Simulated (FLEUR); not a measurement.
## MnSi: parallel and opposed starts

Does MnSi prefer parallel or opposed moments?

Program: FLEUR MaX-R8.1. Level of theory: PBEsol; all-electron FLAPW, Dirac cores, scalar-relativistic bands. Results are calculated unless marked as measured.

Experimental background.

“On Curie temperature of B20-MnSi films” (2022, pmc:9525690) quotes from earlier work for MnSi, B20 cubic (bulk, literature value): moment (saturation moment per Mn) 0.4 μB [Literature value used as input for phase content; rounded, temperature and field not …].

The database entry behind the starting cell differs from later determinations by our own check (0.1 to 0.3 % short, probably kX units), so it need not match the best structure at ambient conditions.

### Step 1. The structure

It takes space group P2_13 (No. 198, cubic). The conventional cell has a = 4.548 Å, b = 4.548 Å, c = 4.548 Å, α = 90.00°, β = 90.00°, γ = 90.00°. Mn has 7 Si at 2.30 to 2.53 Å nearest. Nearest to Si lie 7 Mn at 2.30 to 2.53 Å. Farther neighbours are not listed.

Coordinates:

```xyz
8
Lattice="4.5480 0.0000 0.0000 0.0000 4.5480 0.0000 0.0000 0.0000 4.5480" Properties=species:S:1:pos:R:3 pbc="T T T"
Mn    0.6276    0.6276    0.6276
Mn    1.6464    3.9204    2.9016
Mn    2.9016    1.6464    3.9204
Mn    3.9204    2.9016    1.6464
Si    3.8476    3.8476    3.8476
Si    2.9744    0.7004    1.5736
Si    1.5736    2.9744    0.7004
Si    0.7004    1.5736    2.9744
```

### Step 2. Run 1 (ferro ++++)

The parallel start comes first: it shows whether parallel moments hold.

inpgen writes inp.xml from crystal.txt; cutoffs, mixing, functional, smearing and local orbitals are then set in the file. The k list default-1 (kpts.xml, not shown) is a Γ-centred 6×6×6 mesh; where the ranks do not divide the number of points, some are split in two of half the weight.

Input file inp.xml:

```
<?xml version="1.0" encoding="UTF-8" standalone="no"?>
<fleurInput fleurInputVersion="0.39">
   <comment>
      MnSi
   </comment>
   <calculationSetup>
      <cutoffs Kmax="4.4" Gmax="13.2" GmaxXC="13.2" numbands="0"/>
      <scfLoop itmax="90" minDistance="0.00002" maxIterBroyd="15" imix="Anderson" alpha="0.05" precondParam="0.0" spinf="2.0" sdNocoIR="T"/>
      <coreElectrons ctail="T" frcor="F" kcrel="0" coretail_lmax="0"/>
      <xcFunctional name="PBEs" relativisticCorrections="F"/>
      <magnetism jspins="2"/>
      <soc l_soc="F" theta="0.0" phi="0.0" spav="F"/>
      <expertModes spex="0" secvar="F"/>
      <geometryOptimization l_f="F" forcealpha="1.0" forcemix="BFGS" epsdisp="0.00001" epsforce="0.00001"/>
      <ldaU l_linMix="F" mixParam="0.05" spinf="1.0"/>
   </calculationSetup>
   <cell>
      <bzIntegration valenceElectrons="76.0" mode="hist" fermiSmearingEnergy="0.00293995">
         <kPointListSelection listName="default-1"/>
         <xi:include xmlns:xi="http://www.w3.org/2001/XInclude" href="kpts.xml"> </xi:include>
      </bzIntegration>
      <xi:include xmlns:xi="http://www.w3.org/2001/XInclude" href="sym.xml"> </xi:include>
      <bulkLattice scale="1.0">
         <bravaisMatrix>
            <row-1>    8.5944744146807999     0.0000000000000000     0.0000000000000000</row-1>
            <row-2>    0.0000000000000000     8.5944744146807999     0.0000000000000000</row-2>
            <row-3>    0.0000000000000000     0.0000000000000000     8.5944744146807999</row-3>
         </bravaisMatrix>
      </bulkLattice>
   </cell>
   <atomSpecies>
      <species name="Manganese 3.500" element="Mn" atomicNumber="25">
         <mtSphere radius="2.57" gridPoints="849" logIncrement="0.014"/>
         <atomicCutoffs lmax="10" lnonsphr="8"/>
         <electronConfig flipSpins="F">
            <coreConfig>(1s1/2) (2s1/2) (2p1/2) (2p3/2)</coreConfig>
            <valenceConfig>(3s1/2) (3p1/2) (3p3/2) (4s1/2) (3d3/2) (3d5/2)</valenceConfig>
            <stateOccupation state="(3d3/2)" spinUp="1.25" spinDown="0.75"/>
            <stateOccupation state="(3d5/2)" spinUp="3.0" spinDown="0.0"/>
         </electronConfig>
         <energyParameters s="4" p="4" d="3" f="4"/>
         <lo type="SCLO" l="0" n="3" eDeriv="0"/>
         <lo type="SCLO" l="1" n="3" eDeriv="0"/>
      </species>
      <species name="Silicon (Si)" element="Si" atomicNumber="14">
         <mtSphere radius="1.67" gridPoints="553" logIncrement="0.02"/>
         <atomicCutoffs lmax="6" lnonsphr="4"/>
         <electronConfig flipSpins="F">
            <coreConfig>(1s1/2) (2s1/2) (2p1/2) (2p3/2)</coreConfig>
            <valenceConfig>(3s1/2) (3p1/2) (3p3/2)</valenceConfig>
            <stateOccupation state="(3p1/2)" spinUp="0.333333" spinDown="0.333333"/>
            <stateOccupation state="(3p3/2)" spinUp="0.666667" spinDown="0.666667"/>
         </electronConfig>
         <energyParameters s="3" p="3" d="3" f="4"/>
      </species>
   </atomSpecies>
   <atomGroups>
      <atomGroup species="Manganese 3.500">
         <relPos label="                   1">.1380000000 .1380000000 .1380000000</relPos>
         <relPos label="                   2">.3620000000 -.1380000000 -.3620000000</relPos>
         <relPos label="                   3">-.3620000000 .3620000000 -.1380000000</relPos>
         <relPos label="                   4">-.1380000000 -.3620000000 .3620000000</relPos>
         <force calculate="T" relaxXYZ="TTT"/>
      </atomGroup>
      <atomGroup species="Silicon (Si)">
         <relPos label="                   5">-.1540000000 -.1540000000 -.1540000000</relPos>
         <relPos label="                   6">-.3460000000 .1540000000 .3460000000</relPos>
         <relPos label="                   7">.3460000000 -.3460000000 .1540000000</relPos>
         <relPos label="                   8">.1540000000 .3460000000 -.3460000000</relPos>
         <force calculate="T" relaxXYZ="TTT"/>
      </atomGroup>
   </atomGroups>
   <output dos="F" band="F" slice="F">
      <bandDOS minEnergy="-.5*Htr" maxEnergy="0.5*Htr" sigma="0.015" storeEVData="T"/>
      <plotting iplot="0" polar="F">
         <plot TwoD="T" vec1="  1.0  0.0  0.0" vec2="  0.0  1.0  0.0" vec3="  0.0  0.0  1.0" zero="  0.0  0.0  0.0" file="plot"/>
      </plotting>
      <moessbauerParams electricFieldGradient="F" isomerShift="F" coreHyperfine="F" valenceHyperfine="F"/>
   </output>
</fleurInput>
```

Input file crystal.txt:

```
MnSi
&input film=F cartesian=F /
4.54800000000  0.00000000000  0.00000000000
0.00000000000  4.54800000000  0.00000000000
0.00000000000  0.00000000000  4.54800000000
1.8897261246
1.0 1.0 1.0

8
25 0.13800000000  0.13800000000  0.13800000000 : 3.500
25 0.36200000000  0.86200000000  0.63800000000 : 3.500
25 0.63800000000  0.36200000000  0.86200000000 : 3.500
25 0.86200000000  0.63800000000  0.36200000000 : 3.500
14 0.84600000000  0.84600000000  0.84600000000
14 0.65400000000  0.15400000000  0.34600000000
14 0.34600000000  0.65400000000  0.15400000000
14 0.15400000000  0.34600000000  0.65400000000

&kpt div1=6 div2=6 div3=6 gamma=T /
```

On the command line:

```
$ OMP_NUM_THREADS=1 inpgen -f crystal.txt > inpgen.log  # inp.xml is then edited as shown
$ OMP_NUM_THREADS=1 mpirun -n 4 fleur_MPI > fleur.log
```

The log of the run:

```text
Welcome to FLEUR        (www.flapw.de)
      MaX-Release 8.1          (www.max-centre.eu)

 ========== k-point set info ==========
 Selected k-point list: default-1
 k-point list type: mesh
 6 x 6 x 6
 Number of k points: 24

 ------------Calculation Setup---------------------------
 Number of MPI-tasks      :            4
 Number of PE/node        :            4
 Number of OMP-threads    :            1
 k-points in parallel     :            4
 pe's per k-point         :            1
 No of k-point loops      :            6
 Eigenvalue solver        :       lapack
 Number of basis functions:          979
 Approximate size of matrices (H+S) per k-point:         0.029 GB
 --------------------------------------------------------
 Iteration:     1   Distance:      23.62456783 me/bohr^3
 Iteration:     2   Distance:      22.54759490 me/bohr^3
 Iteration:     3   Distance:       7.99167217 me/bohr^3
 Iteration:     4   Distance:       5.32646661 me/bohr^3
 Iteration:     5   Distance:       6.07223553 me/bohr^3
 Iteration:     6   Distance:       4.29349793 me/bohr^3
 Iteration:     7   Distance:       4.69513436 me/bohr^3
 Iteration:     8   Distance:       2.23044134 me/bohr^3
 Iteration:     9   Distance:       2.06894557 me/bohr^3
 Iteration:    10   Distance:       2.54228549 me/bohr^3
 Iteration:    11   Distance:       0.46551813 me/bohr^3
 Iteration:    12   Distance:       2.50614669 me/bohr^3
 Iteration:    13   Distance:       2.45855990 me/bohr^3
 Iteration:    14   Distance:       0.28572681 me/bohr^3
 Iteration:    15   Distance:       0.14217005 me/bohr^3
 Iteration:    16   Distance:       0.13453472 me/bohr^3
 Iteration:    17   Distance:       0.06201618 me/bohr^3
 Iteration:    18   Distance:       0.03771878 me/bohr^3
 Iteration:    19   Distance:       0.01564459 me/bohr^3
 Iteration:    20   Distance:       0.02709122 me/bohr^3
 Iteration:    21   Distance:       0.01664584 me/bohr^3
 Iteration:    22   Distance:       0.00229489 me/bohr^3
 Iteration:    23   Distance:       0.00228012 me/bohr^3
 Iteration:    24   Distance:       0.00028198 me/bohr^3
 Iteration:    25   Distance:       0.00027758 me/bohr^3
 Iteration:    26   Distance:       0.00014361 me/bohr^3
 Iteration:    27   Distance:       0.00001750 me/bohr^3

 ********************************************************************
 Run finished successfully
 Stop message:
   all done
 ********************************************************************

--- out.xml (last complete iteration) ---
<iteration numberForCurrentRun="   27" overallNumber="   27">
         <energyParameters units="Htr">
            <atomicEP atomType="1" spin="1" branch="4s" branchLowest="-2.47" branchHighest="1.50" value="0.2455362362"/>
            <atomicEP atomType="1" spin="1" branch="4p" branchLowest="-1.32" branchHighest="1.99" value="0.3692760229"/>
            <atomicEP atomType="1" spin="1" branch="3d" branchLowest="-9.99" branchHighest="0.49" value="0.3693030601"/>
            <atomicEP atomType="1" spin="1" branch="4f" branchLowest="-9.99" branchHighest="2.99" value="0.6739570475"/>
            <loAtomicEP atomType="1" spin="1" branch="3s" branchLowest="-26.63" branchHighest="-2.47" value="-2.4786123410"/>
            <loAtomicEP atomType="1" spin="1" branch="3p" branchLowest="-22.46" branchHighest="-1.32" value="-1.3359868295"/>
            <atomicEP atomType="2" spin="1" branch="3s" branchLowest="-4.45" branchHighest="3.02" value="-0.1557776888"/>
            <atomicEP atomType="2" spin="1" branch="3p" branchLowest="-2.84" branchHighest="3.44" value="-0.0106298644"/>
            <atomicEP atomType="2" spin="1" branch="3d" branchLowest="-9.99" branchHighest="3.34" value="0.1609925787"/>
            <atomicEP atomType="2" spin="1" branch="4f" branchLowest="-9.99" branchHighest="6.84" value="0.3232716236"/>
            <atomicEP atomType="1" spin="2" branch="4s" branchLowest="-2.43" branchHighest="1.52" value="0.2474178722"/>
            <atomicEP atomType="1" spin="2" branch="4p" branchLowest="-1.28" branchHighest="2.01" value="0.3689537117"/>
            <atomicEP atomType="1" spin="2" branch="3d" branchLowest="-9.99" branchHighest="0.53" value="0.3938250748"/>
            <atomicEP atomType="1" spin="2" branch="4f" branchLowest="-9.99" branchHighest="3.02" value="0.6718009923"/>
            <loAtomicEP atomType="1" spin="2" branch="3s" branchLowest="-26.61" branchHighest="-2.43" value="-2.4385730518"/>
            <loAtomicEP atomType="1" spin="2" branch="3p" branchLowest="-22.45" branchHighest="-1.28" value="-1.2968769453"/>
            <atomicEP atomType="2" spin="2" branch="3s" branchLowest="-4.45" branchHighest="3.02" value="-0.1616872390"/>
            <atomicEP atomType="2" spin="2" branch="3p" branchLowest="-2.84" branchHighest="3.44" value="-0.0166546395"/>
            <atomicEP atomType="2" spin="2" branch="3d" branchLowest="-9.99" branchHighest="3.34" value="0.1549144740"/>
            <atomicEP atomType="2" spin="2" branch="4f" branchLowest="-9.99" branchHighest="6.84" value="0.3171828125"/>
         </energyParameters>
         <bandgap value="0.0000000000" units="eV"/>
         <sumValenceSingleParticleEnergies value="-38.1321425926" units="Htr"/>
         <FermiEnergy value="0.4323473653" units="Htr"/>
         <valenceDensity>
            <mtCharges spin="1">
               <mtCharge atomType="1" total="7.9760919" s="1.2418159" p="3.3588784" d="3.3407403" f="0.0280865"/>
               <mtCharge atomType="2" total="0.4909328" s="0.2217533" p="0.2338501" d="0.0333648" f="0.0017669"/>
            </mtCharges>
            <mtCharges spin="2">
               <mtCharge atomType="1" total="6.9526568" s="1.2416412" p="3.3566786" d="2.3196052" f="0.0288254"/>
               <mtCharge atomType="2" total="0.5162938" s="0.2296117" p="0.2535201" d="0.0314991" f="0.0015127"/>
            </mtCharges>
            <spinDependentCharge spin="1" total="39.9071433" interstitial="6.0390443" mtSpheres="33.8680990"/>
            <spinDependentCharge spin="2" total="36.0928567" interstitial="6.2170545" mtSpheres="29.8758022"/>
            <totalCharge value="76.0000000000"/>
         </valenceDensity>
         <coreStates atomType="     1" atomicNumber=" 25" spin="1" kinEnergy="    526.2315100695" eigValSum="   -329.3257780106" lostElectrons=" 0.000000">
            <state n="1" l="0" j="0.5" energy="-235.2993302423" weight="1.0000000000"/>
            <state n="2" l="0" j="0.5" energy="-26.6314591493" weight="1.0000000000"/>
            <state n="2" l="1" j="0.5" energy="-22.7199997958" weight="1.0000000000"/>
            <state n="2" l="1" j="1.5" energy="-22.3374944116" weight="2.0000000000"/>
         </coreStates>
         <coreStates atomType="     1" atomicNumber=" 25" spin="2" kinEnergy="    526.4129975730" eigValSum="   -329.2688525988" lostElectrons=" 0.000000">
            <state n="1" l="0" j="0.5" energy="-235.2993865444" weight="1.0000000000"/>
            <state n="2" l="0" j="0.5" energy="-26.6141333763" weight="1.0000000000"/>
            <state n="2" l="1" j="0.5" energy="-22.7070175706" weight="1.0000000000"/>
            <state n="2" l="1" j="1.5" energy="-22.3241575538" weight="2.0000000000"/>
         </coreStates>
         <coreStates atomType="     2" atomicNumber=" 14" spin="1" kinEnergy="    142.4056535366" eigValSum="    -77.9432807796" lostElectrons=" 0.009566">
            <state n="1" l="0" j="0.5" energy="-64.8554650938" weight="1.0000000000"/>
            <state n="2" l="0" j="0.5" energy="-4.4769617329" weight="1.0000000000"/>
            <state n="2" l="1" j="0.5" energy="-2.8860934917" weight="1.0000000000"/>
            <state n="2" l="1" j="1.5" energy="-2.8623802306" weight="2.0000000000"/>
         </coreStates>
         <coreStates atomType="     2" atomicNumber=" 14" spin="2" kinEnergy="    142.4045297194" eigValSum="    -77.9461685606" lostElectrons=" 0.009594">
            <state n="1" l="0" j="0.5" energy="-64.8559215794" weight="1.0000000000"/>
            <state n="2" l="0" j="0.5" energy="-4.4774687156" weight="1.0000000000"/>
            <state n="2" l="1" j="0.5" energy="-2.8867349210" weight="1.0000000000"/>
            <state n="2" l="1" j="1.5" energy="-2.8630216723" weight="2.0000000000"/>
         </coreStates>
         <allElectronCharges>
            <spinDependentCharge spin="1" total="79.9071433" interstitial="6.0761229" mtSpheres="73.8310204"/>
            <spinDependentCharge spin="2" total="76.0928567" interstitial="6.2542408" mtSpheres="69.8386159"/>
            <totalCharge value="155.9999999334"/>
         </allElectronCharges>
         <magneticMomentsInMTSpheres units="muBohr">
            <globalMagMoment atomType="1" vec="0.00000   0.00000   1.02343"/>
            <localMagMoment atomType="1" vec="0.00000   0.00000   1.02343"/>
            <globalMagMoment atomType="2" vec="0.00000   0.00000  -0.02533"/>
            <localMagMoment atomType="2" vec="0.00000   0.00000  -0.02533"/>
         </magneticMomentsInMTSpheres>
         <moessbauerParams unitsHFF="kG" unitsIS="e/bohr^3" unitsEFG="Htr/bohr^2">
         </moessbauerParams>
         <totalEnergy value="    -5788.4031265322" units="Htr">
            <sumOfEigenvalues value="    -3296.0684623910">
               <coreElectrons value="-3257.9363197984"/>
               <valenceElectrons value="-38.1321425926"/>
            </sumOfEigenvalues>
            <densityCoulombPotentialIntegral value="-8770.0768341304"/>
            <densityEffectivePotentialIntegral value="-9144.6410287687"/>
            <chargeDenXCDenIntegral value="-286.3611795391"/>
            <FockExchangeEnergyValence value="0.0000000000"/>
            <FockExchangeEnergyCore value="0.0000000000"/>
            <atomTypeDependentContributions atomType="1">
               <electronNucleiInteractionDifferentMTs value="5543.9307822025"/>
               <MadelungTerm value="-21.3874794676"/>
            </atomTypeDependentContributions>
            <atomTypeDependentContributions atomType="2">
               <electronNucleiInteractionDifferentMTs value="1350.4813725192"/>
               <MadelungTerm value="-49.7764621163"/>
            </atomTypeDependentContributions>
            <tkbTimesEntropy value="0.0045243915"/>
            <freeEnergy value="-5788.4076509237"/>
            <extrapolationTo0K value="-5788.4053887279"/>
         </totalEnergy>
         <densityConvergence units="me/bohr^3">
            <chargeDensity spin="1" distance="0.0000138617"/>
            <chargeDensity spin="2" distance="0.0000101016"/>
            <overallChargeDensity distance="0.0000167922"/>
            <spinDensity distance="0.0000175043"/>
         </densityConvergence>
      </iteration>
```

The job ended after 7 min (4 MPI ranks of Arm Neoverse V1, shared host; peak memory 0.47 GiB; 28 min of CPU time).

Spin moment in the muffin-tin sphere by atom:

```csv
atom,spin moment in the muffin-tin sphere (μB)
Mn1,1.02
Mn2,1.02
Mn3,1.02
Mn4,1.02
Si5,-0.03
Si6,-0.03
Si7,-0.03
Si8,-0.03
```

This step gave:

| Item | Value |
| --- | --- |
| free energy | -157510.5963 eV |
| program's band gap on this mesh (in a metal only a level spacing) | 0 eV |
| magnetization | 3.814 μB |
| final state | ferromagnetic |

After 27 cycles the largest moment stands at 1.02 μB.

(Part 1 of 2 ends here.)

[Logs and program files are shortened in this print: banners, set-up blocks, solver, clock and traceback lines can be left out without a mark of their own.]

[Logs are printed without paths, hosts, clocks, repeated set-up lines and the standing remarks that a program may print on its own settings, such as how far it seeks lower states.]

[Hosts, paths, dates, database ids (printed as entryN), source tags and the programs' standing remarks are cut or masked in the printed files.]

[Where a cell is said to come from a database of computed structures, the database is the Materials Project.]
